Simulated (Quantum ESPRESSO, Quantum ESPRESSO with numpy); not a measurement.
# CdSe under uniaxial strain along [110], part 3 of 3

How do the gap, the valleys and the masses of CdSe change under stress along [110]? The cell was relaxed beforehand at this level; its volume lies 2.6 % under that of the starting entry.

Quantum ESPRESSO 7.5; DFT PBEsol, scalar-relativistic, plane waves, GBRV ultrasoft pseudopotentials.

So far, gap (eV): step 4 (band edges, strain +0 %) 0.450; step 8 (strain 0.005) 0.433; step 10 (strain -0.01) 0.421; step 12 (strain 0.01) 0.418; step 14 (strain -0.015) 0.404.

## (16) Band edges, strain +1.5 %

bands.in reads:

```
&control
  verbosity = 'high'
   calculation = 'bands'
   prefix = 'x'
   outdir = './tmp'
   pseudo_dir = './pseudo'
/
&system
  nbnd = 17
   ibrav = 0
   nat = 2
   ntyp = 2
   ecutwfc = 40.0
   ecutrho = 240.0
   occupations = 'smearing'
   smearing = 'gaussian'
   degauss = 0.001
/
&electrons
  diago_full_acc = .true.
  diago_thr_init = 1.0d-9
   conv_thr = 1.0d-10
   mixing_beta = 0.7
   electron_maxstep = 100
/
ATOMIC_SPECIES
 Cd    112.4140  Cd.upf
 Se     78.9710  Se.upf
CELL_PARAMETERS angstrom
     0.022370527    3.066189722    3.005495544
     3.066189722    0.022370527    3.005495544
     3.088560250    3.088560250    0.000000000
ATOMIC_POSITIONS crystal
 Cd     0.001581083   0.001581083  -0.001581083
 Se     0.248418917   0.248418917   0.251581083
K_POINTS crystal
 106
   0.000000000  0.000000000  0.000000000 1
   0.000028483  0.003903994  0.003932477 1
   0.003903994  0.000028483  0.003932477 1
   0.003826716  0.003826716  0.000000000 1
   0.002780681  0.002780681  0.005561362 1
  -0.002740400  0.002740400  0.000000000 1
   0.002726037  0.005466437  0.002780681 1
  -0.002685756  0.000054644  0.002780681 1
      [... 98 more points cut here ...]
```

On the command line:

```console
> OMP_NUM_THREADS=1 mpirun -n 4 pw.x -nk 4 -in bands.in > bands.out
```

The program printed:

```text
[banner, memory and clock lines left out]
Program PWSCF v.7.5

     Atomic positions and unit cell read from directory:
     ./tmp/x.save/

     Message from routine setup:
     using ibrav=0 with symmetry is DISCOURAGED, use correct ibrav instead

     G-vector sticks info

     bravais-lattice index     =            0
     lattice parameter (alat)  =       8.1137  a.u.
     unit-cell volume          =     381.3446 (a.u.)^3
     number of atoms/cell      =            2
     number of atomic types    =            2
     number of electrons       =        18.00
[...]
k = 0.0055-0.0000 0.0000 (  1641 PWs)   bands (ev):

    -7.4841  -2.7541  -2.7478  -2.7426  -2.3744  -2.3686   5.0846   5.1470
[...]
16.9026

          k =-0.0000 0.0055 0.0000 (  1641 PWs)   bands (ev):

[...]
16.9026

          k = 0.0000 0.0000 0.0055 (  1639 PWs)   bands (ev):

[...]
16.8991

     [... levels at further points cut ...]
          k = 0.0118-0.0118-0.0118 (  1636 PWs)   bands (ev):

    -7.4831  -2.7538  -2.7473  -2.7421  -2.3744  -2.3686   5.0849   5.0857
     5.1684   5.6485  10.9061  10.9780  11.0554  14.7104  16.0691  16.3459
    16.9519

     XML data file, pseudopotentials, collected wavefunctions
```

The job ended after 15 s (4 MPI ranks of Intel Xeon Platinum 8488C (Sapphire Rapids), shared host; peak memory 0.1 GiB; 57 s of CPU time).

Principal masses from central differences at 0.008 and 0.03 1/Å; none where several bands meet, where no mass tensor could be fitted or where the gap at the point is too small for a parabola; 0.04 and 0.08 1/Å away from Γ, extrapolated to zero step, since the plane-wave count jumps with k; none for the valence maximum, since another band lies close below it and the curvature changes within a few kT or between the two step lengths. Band extrema:

| band | point | k1 | k2 | k3 | valleys in the zone | degeneracy | E - E_VBM (eV) | direct gap there (eV) | m1 (m_e) | m2 (m_e) | m3 (m_e) | DOS mass of one valley (m_e) | conductivity mass (m_e) | non-parabolicity (1/eV) |
| --- | --- | --- | --- | --- | --- | --- | --- | --- | --- | --- | --- | --- | --- | --- |
| conduction | Γ | 0 | 0 | 0 | 1 | 1 | 0.4032 | 0.4032 | 0.042 | 0.0451 | 0.0479 | 0.045 | 0.0449 | 2.1 |
| valence | Γ | 0 | 0 | 0 | 1 | 1 | 0 | 0.4032 | - | - | - | - | - | - |

The gap is 0.403 eV, -46 meV against the first member of the series.

## (17) Cell, strain -2 %

The cell differs from the one that the last finished run ended in (a 4.294 → 4.311 Å, b 4.294 → 4.311 Å, c 4.368 → 4.217 Å, α 59.4 → 60.7°, β 59.4 → 60.7°, γ 60.2 → 59.9°).

relax.in reads:

```
&control
   calculation = 'relax'
   prefix = 'x'
   outdir = './tmp'
   pseudo_dir = './pseudo'
   tprnfor = .true.
   tstress = .true.
   forc_conv_thr = 1.5d-04
   etot_conv_thr = 1.0d-06
   nstep = 40
/
&system
   ibrav = 0
   nat = 2
   ntyp = 2
   ecutwfc = 40.0
   ecutrho = 240.0
   occupations = 'smearing'
   smearing = 'gaussian'
   degauss = 0.001
/
&electrons
   conv_thr = 1.0d-10
   mixing_beta = 0.7
   electron_maxstep = 100
/
&ions
/
ATOMIC_SPECIES
 Cd    112.4140  Cd.upf
 Se     78.9710  Se.upf
CELL_PARAMETERS angstrom
    -0.030076797    3.012134969    3.083378039
     3.012134969   -0.030076797    3.083378039
     2.982058172    2.982058172    0.000000000
ATOMIC_POSITIONS crystal
 Cd     0.000000000   0.000000000   0.000000000
 Se     0.250000000   0.250000000   0.250000000
K_POINTS automatic
 8 8 8 0 0 0
```

On the command line:

```console
> OMP_NUM_THREADS=1 mpirun -n 4 pw.x -nk 4 -in relax.in > relax.out
```

The program printed:

```text
[banner, memory and clock lines left out]
Program PWSCF v.7.5

     Message from routine setup:
     using ibrav=0 with symmetry is DISCOURAGED, use correct ibrav instead

     G-vector sticks info

     bravais-lattice index     =            0
     lattice parameter (alat)  =       8.1458  a.u.
     unit-cell volume          =     377.5365 (a.u.)^3
     number of atoms/cell      =            2
     number of atomic types    =            2
[...]
bfgs converged in   6 scf cycles and   5 bfgs steps
     (criteria: energy <  1.0E-06 Ry, force <  1.5E-04 Ry/Bohr)

     End of BFGS Geometry Optimization

     Final energy             =    -157.8710267803 Ry

     File ./tmp/x.bfgs deleted, as requested
Begin final coordinates

ATOMIC_POSITIONS (crystal)
Cd              -0.0021245287       -0.0021245287        0.0021245287
Se               0.2521245287        0.2521245287        0.2478754713
End final coordinates

     XML data file, charge density, pseudopotentials, collected wavefunctions
[key lines of the parts left out:]
!    total energy              =    -157.87102678 Ry
the Fermi energy is     5.4446 ev
convergence has been achieved in   2 iterations
```

Run time: 49 s. Hardware: 4 MPI ranks; peak memory 0.1 GiB.

With a free strain of -0.02 % and +1.33 %, built into this cell, the stress on the free axes is gone.

## (18) Band edges, strain -2 %

bands.in reads:

```
&control
  verbosity = 'high'
   calculation = 'bands'
   prefix = 'x'
   outdir = './tmp'
   pseudo_dir = './pseudo'
/
&system
  nbnd = 17
   ibrav = 0
   nat = 2
   ntyp = 2
   ecutwfc = 40.0
   ecutrho = 240.0
   occupations = 'smearing'
   smearing = 'gaussian'
   degauss = 0.001
/
&electrons
  diago_full_acc = .true.
  diago_thr_init = 1.0d-9
   conv_thr = 1.0d-10
   mixing_beta = 0.7
   electron_maxstep = 100
/
ATOMIC_SPECIES
 Cd    112.4140  Cd.upf
 Se     78.9710  Se.upf
CELL_PARAMETERS angstrom
    -0.030076797    3.012134969    3.083378039
     3.012134969   -0.030076797    3.083378039
     2.982058172    2.982058172    0.000000000
ATOMIC_POSITIONS crystal
 Cd    -0.002124529  -0.002124529   0.002124529
 Se     0.252124529   0.252124529   0.247875471
K_POINTS crystal
 106
   0.000000000  0.000000000  0.000000000 1
  -0.000038295  0.003835169  0.003796874 1
   0.003835169 -0.000038295  0.003796874 1
   0.003925879  0.003925879  0.000000000 1
   0.002684796  0.002684796  0.005369591 1
  -0.002738953  0.002738953  0.000000000 1
   0.002748937  0.005487890  0.002684796 1
  -0.002803094 -0.000064141  0.002684796 1
      [... 98 more points cut here ...]
```

On the command line:

```console
> OMP_NUM_THREADS=1 mpirun -n 4 pw.x -nk 4 -in bands.in > bands.out
```

The program printed:

```text
[banner, memory and clock lines left out]
Program PWSCF v.7.5

     Atomic positions and unit cell read from directory:
     ./tmp/x.save/

     Message from routine setup:
     using ibrav=0 with symmetry is DISCOURAGED, use correct ibrav instead

     G-vector sticks info

     bravais-lattice index     =            0
     lattice parameter (alat)  =       8.1458  a.u.
     unit-cell volume          =     377.5365 (a.u.)^3
     number of atoms/cell      =            2
     number of atomic types    =            2
     number of electrons       =        18.00
[...]
k = 0.0055-0.0000-0.0000 (  1603 PWs)   bands (ev):

    -7.4171  -2.6671  -2.6621  -2.6494  -2.2762  -2.2686   5.2064   5.2406
[...]
16.9214

          k =-0.0000 0.0055-0.0000 (  1603 PWs)   bands (ev):

[...]
16.9214

          k =-0.0000-0.0000 0.0055 (  1607 PWs)   bands (ev):

[...]
16.9285

     [... levels at further points cut ...]
          k = 0.0119-0.0119-0.0119 (  1604 PWs)   bands (ev):

    -7.4161  -2.6666  -2.6615  -2.6491  -2.2762  -2.2686   5.1583   5.2216
     5.3329   5.7854  10.9852  11.1088  11.2238  14.8713  16.1615  16.5522
    16.9570

     XML data file, pseudopotentials, collected wavefunctions
```

Run time: 20 s. Hardware: 4 MPI ranks; peak memory 0.1 GiB; 77 s of CPU time.

Principal masses from central differences at 0.008 and 0.03 1/Å; none where several bands meet, where no mass tensor could be fitted or where the gap at the point is too small for a parabola; 0.04 and 0.08 1/Å away from Γ, extrapolated to zero step, since the plane-wave count jumps with k; none for the valence maximum, since another band lies close below it and the curvature changes within a few kT or between the two step lengths. Band extrema:

| band | point | k1 | k2 | k3 | valleys in the zone | degeneracy | E - E_VBM (eV) | direct gap there (eV) | m1 (m_e) | m2 (m_e) | m3 (m_e) | DOS mass of one valley (m_e) | conductivity mass (m_e) | non-parabolicity (1/eV) |
| --- | --- | --- | --- | --- | --- | --- | --- | --- | --- | --- | --- | --- | --- | --- |
| conduction | Γ | 0 | 0 | 0 | 1 | 1 | 0.3862 | 0.3862 | 0.042 | 0.0464 | 0.0502 | 0.0461 | 0.046 | 2.1 |
| valence | Γ | 0 | 0 | 0 | 1 | 1 | 0 | 0.3862 | - | - | - | - | - | - |

The gap is 0.386 eV, -63 meV against the first member of the series.

## (19) Cell, strain +2 %

The cell differs from the one that the last finished run ended in (a 4.311 → 4.291 Å, b 4.311 → 4.291 Å, c 4.217 → 4.389 Å, α 60.7 → 59.2°, β 60.7 → 59.2°, γ 59.9 → 60.2°).

relax.in, as its differences from that of step 17:

```diff
@@ -32,5 +32,5 @@
 CELL_PARAMETERS angstrom
-    -0.030076797    3.012134969    3.083378039
-     3.012134969   -0.030076797    3.083378039
-     2.982058172    2.982058172    0.000000000
+     0.029757612    3.074017220    2.993922928
+     3.074017220    0.029757612    2.993922928
+     3.103774832    3.103774832    0.000000000
 ATOMIC_POSITIONS crystal
```

On the command line:

```console
> OMP_NUM_THREADS=1 mpirun -n 4 pw.x -nk 4 -in relax.in > relax.out
```

The program printed:

```text
[banner, memory and clock lines left out]
Program PWSCF v.7.5

     Message from routine setup:
     using ibrav=0 with symmetry is DISCOURAGED, use correct ibrav instead

     G-vector sticks info

     bravais-lattice index     =            0
     lattice parameter (alat)  =       8.1091  a.u.
     unit-cell volume          =     381.8028 (a.u.)^3
     number of atoms/cell      =            2
     number of atomic types    =            2
[...]
bfgs converged in   6 scf cycles and   5 bfgs steps
     (criteria: energy <  1.0E-06 Ry, force <  1.5E-04 Ry/Bohr)

     End of BFGS Geometry Optimization

     Final energy             =    -157.8710774704 Ry

     File ./tmp/x.bfgs deleted, as requested
Begin final coordinates

ATOMIC_POSITIONS (crystal)
Cd               0.0021013451        0.0021013451       -0.0021013451
Se               0.2478986549        0.2478986549        0.2521013451
End final coordinates

     XML data file, charge density, pseudopotentials, collected wavefunctions
[key lines of the parts left out:]
!    total energy              =    -157.87107747 Ry
the Fermi energy is     5.2781 ev
convergence has been achieved in   1 iterations
```

It took 56 s on 4 MPI ranks; peak memory 0.1 GiB; 3.7 min of CPU time.

With a free strain of +0.04 % and -1.61 %, built into this cell, the stress on the free axes is gone.

## (20) Band edges, strain +2 %

bands.in reads:

```
&control
  verbosity = 'high'
   calculation = 'bands'
   prefix = 'x'
   outdir = './tmp'
   pseudo_dir = './pseudo'
/
&system
  nbnd = 17
   ibrav = 0
   nat = 2
   ntyp = 2
   ecutwfc = 40.0
   ecutrho = 240.0
   occupations = 'smearing'
   smearing = 'gaussian'
   degauss = 0.001
/
&electrons
  diago_full_acc = .true.
  diago_thr_init = 1.0d-9
   conv_thr = 1.0d-10
   mixing_beta = 0.7
   electron_maxstep = 100
/
ATOMIC_SPECIES
 Cd    112.4140  Cd.upf
 Se     78.9710  Se.upf
CELL_PARAMETERS angstrom
     0.029757612    3.074017220    2.993922928
     3.074017220    0.029757612    2.993922928
     3.103774832    3.103774832    0.000000000
ATOMIC_POSITIONS crystal
 Cd     0.002101345   0.002101345  -0.002101345
 Se     0.247898655   0.247898655   0.252101345
K_POINTS crystal
 106
   0.000000000  0.000000000  0.000000000 1
   0.000037889  0.003913960  0.003951849 1
   0.003913960  0.000037889  0.003951849 1
   0.003811981  0.003811981  0.000000000 1
   0.002794379  0.002794379  0.005588758 1
  -0.002740797  0.002740797  0.000000000 1
   0.002722269  0.005463066  0.002794379 1
  -0.002668686  0.000072110  0.002794379 1
      [... 98 more points cut here ...]
```

On the command line:

```console
> OMP_NUM_THREADS=1 mpirun -n 4 pw.x -nk 4 -in bands.in > bands.out
```

The program printed:

```text
[banner, memory and clock lines left out]
Program PWSCF v.7.5

     Atomic positions and unit cell read from directory:
     ./tmp/x.save/

     Message from routine setup:
     using ibrav=0 with symmetry is DISCOURAGED, use correct ibrav instead

     G-vector sticks info

     bravais-lattice index     =            0
     lattice parameter (alat)  =       8.1091  a.u.
     unit-cell volume          =     381.8028 (a.u.)^3
     number of atoms/cell      =            2
     number of atomic types    =            2
     number of electrons       =        18.00
[...]
k = 0.0055 0.0000-0.0000 (  1629 PWs)   bands (ev):

    -7.4912  -2.7657  -2.7581  -2.7511  -2.3873  -2.3796   5.0536   5.1353
[...]
16.8378

          k = 0.0000 0.0055-0.0000 (  1629 PWs)   bands (ev):

[...]
16.8378

          k = 0.0000 0.0000 0.0055 (  1629 PWs)   bands (ev):

[...]
16.8338

     [... levels at further points cut ...]
          k = 0.0118-0.0118-0.0118 (  1628 PWs)   bands (ev):

    -7.4902  -2.7654  -2.7575  -2.7507  -2.3873  -2.3796   5.0538   5.0746
     5.1626   5.6306  10.8701  10.9660  11.0680  14.6915  16.0049  16.3580
    16.8865

     XML data file, pseudopotentials, collected wavefunctions
```

It took 17 s on 4 MPI ranks; peak memory 0.1 GiB.

Principal masses from central differences at 0.008 and 0.03 1/Å; none where several bands meet, where no mass tensor could be fitted or where the gap at the point is too small for a parabola; 0.04 and 0.08 1/Å away from Γ, extrapolated to zero step, since the plane-wave count jumps with k; none for the valence maximum, since another band lies close below it and the curvature changes within a few kT or between the two step lengths. Band extrema:

| band | point | k1 | k2 | k3 | valleys in the zone | degeneracy | E - E_VBM (eV) | direct gap there (eV) | m1 (m_e) | m2 (m_e) | m3 (m_e) | DOS mass of one valley (m_e) | conductivity mass (m_e) | non-parabolicity (1/eV) |
| --- | --- | --- | --- | --- | --- | --- | --- | --- | --- | --- | --- | --- | --- | --- |
| conduction | Γ | 0 | 0 | 0 | 1 | 1 | 0.3896 | 0.3896 | 0.041 | 0.0449 | 0.0487 | 0.0448 | 0.0447 | 2.2 |
| valence | Γ | 0 | 0 | 0 | 1 | 1 | 0 | 0.3896 | - | - | - | - | - | - |

The gap is 0.390 eV, -60 meV against the first member of the series.

## (21) The series

This step: DFT PBEsol, scalar-relativistic, plane waves, GBRV ultrasoft pseudopotentials (Quantum ESPRESSO with numpy post-processing).

Strain along 110 imposed, the two axes across it free; first free axis [1-10], second 001. Series, by row:

```csv
imposed strain,strain of the first free axis,strain of the second free axis,pressure (GPa),volume (Å³/atom),gap (eV),VBM,CBM,electron conductivity mass (m_e),hole conductivity mass (m_e),next valence level below the top (eV)
-0.02,-2.30e-4,0.0133,0.3,27.97,0.3862,Γ,Γ,0.046,-,0.0921
-0.015,-1.30e-4,0.00971,0.22,28.02,0.4038,Γ,Γ,0.046,-,0.0683
-0.01,-6.00e-5,0.00611,0.15,28.06,0.4206,Γ,Γ,0.0459,-,0.0451
-0.005,-7.00e-5,0.00263,0.07,28.11,0.4364,Γ,Γ,0.0458,-,0.0221
0,-3.30e-4,-5.70e-4,-0.01,28.15,0.4495,Γ,Γ,0.0456,0.913,-
0.005,1.10e-4,-0.0048,-0.08,28.18,0.4326,Γ,Γ,0.0454,-,0.0124
0.01,1.70e-4,-0.00851,-0.15,28.22,0.4177,Γ,Γ,0.0451,-,0.0203
0.015,3.00e-4,-0.0123,-0.22,28.25,0.4032,Γ,Γ,0.0449,-,0.028
0.02,4.40e-4,-0.0161,-0.3,28.29,0.3896,Γ,Γ,0.0447,-,0.0348
```

## (22) Outcome

```
strain -2 %   : gap 0.386 eV, electron conductivity mass 0.046 mₑ
strain -1.5 % : gap 0.404 eV, electron conductivity mass 0.046 mₑ
strain -1 %   : gap 0.421 eV, electron conductivity mass 0.0459 mₑ
strain -0.5 % : gap 0.436 eV, electron conductivity mass 0.0458 mₑ
strain +0 %   : gap 0.450 eV, electron conductivity mass 0.0456 mₑ
strain +0.5 % : gap 0.433 eV, electron conductivity mass 0.0454 mₑ
strain +1 %   : gap 0.418 eV, electron conductivity mass 0.0451 mₑ
strain +1.5 % : gap 0.403 eV, electron conductivity mass 0.0449 mₑ
strain +2 %   : gap 0.390 eV, electron conductivity mass 0.0447 mₑ
```

**Reading.** Under compression the gap changes by -32 meV for each per cent of compression (line through 5 points, worst residual 2 meV). Under tension the gap changes by -30 meV for each per cent of tension (line through 5 points, worst residual 1 meV). At small strain [1-10] responds with 0.01 times the imposed strain, and [001] with -0.74 times. The strain splits the valence top: the next level lies 45 meV below it at -1 % and 20 meV below it at +1 %. Without spin–orbit coupling, spacings that are not well above its splitting, and the hole masses, are not those of the real crystal. The structure type is kept, and no dislocations or phase changes relieve the strain. Valleys keep the names that they have in the unstrained crystal. Masses in the series are curvatures where the edge is a single band and thermal averages where it is degenerate or crowded, so they are not all alike in kind. Semilocal functionals usually give gaps that are too small, and light masses that are too light along with them. Spin–orbit coupling is left out, which can shift and split bands of the heavier elements. The relaxation ended in space group F-43m.

[Launcher and loader lines and one remark on files are left out of these logs.]

[Logs are printed without paths, hosts, clocks, repeated set-up lines and the standing remarks that a program may print on its own settings, such as how far it seeks lower states.]

[Hosts, paths, dates, database ids (printed as entryN), source tags and the programs' standing remarks are cut or masked in the printed files.]
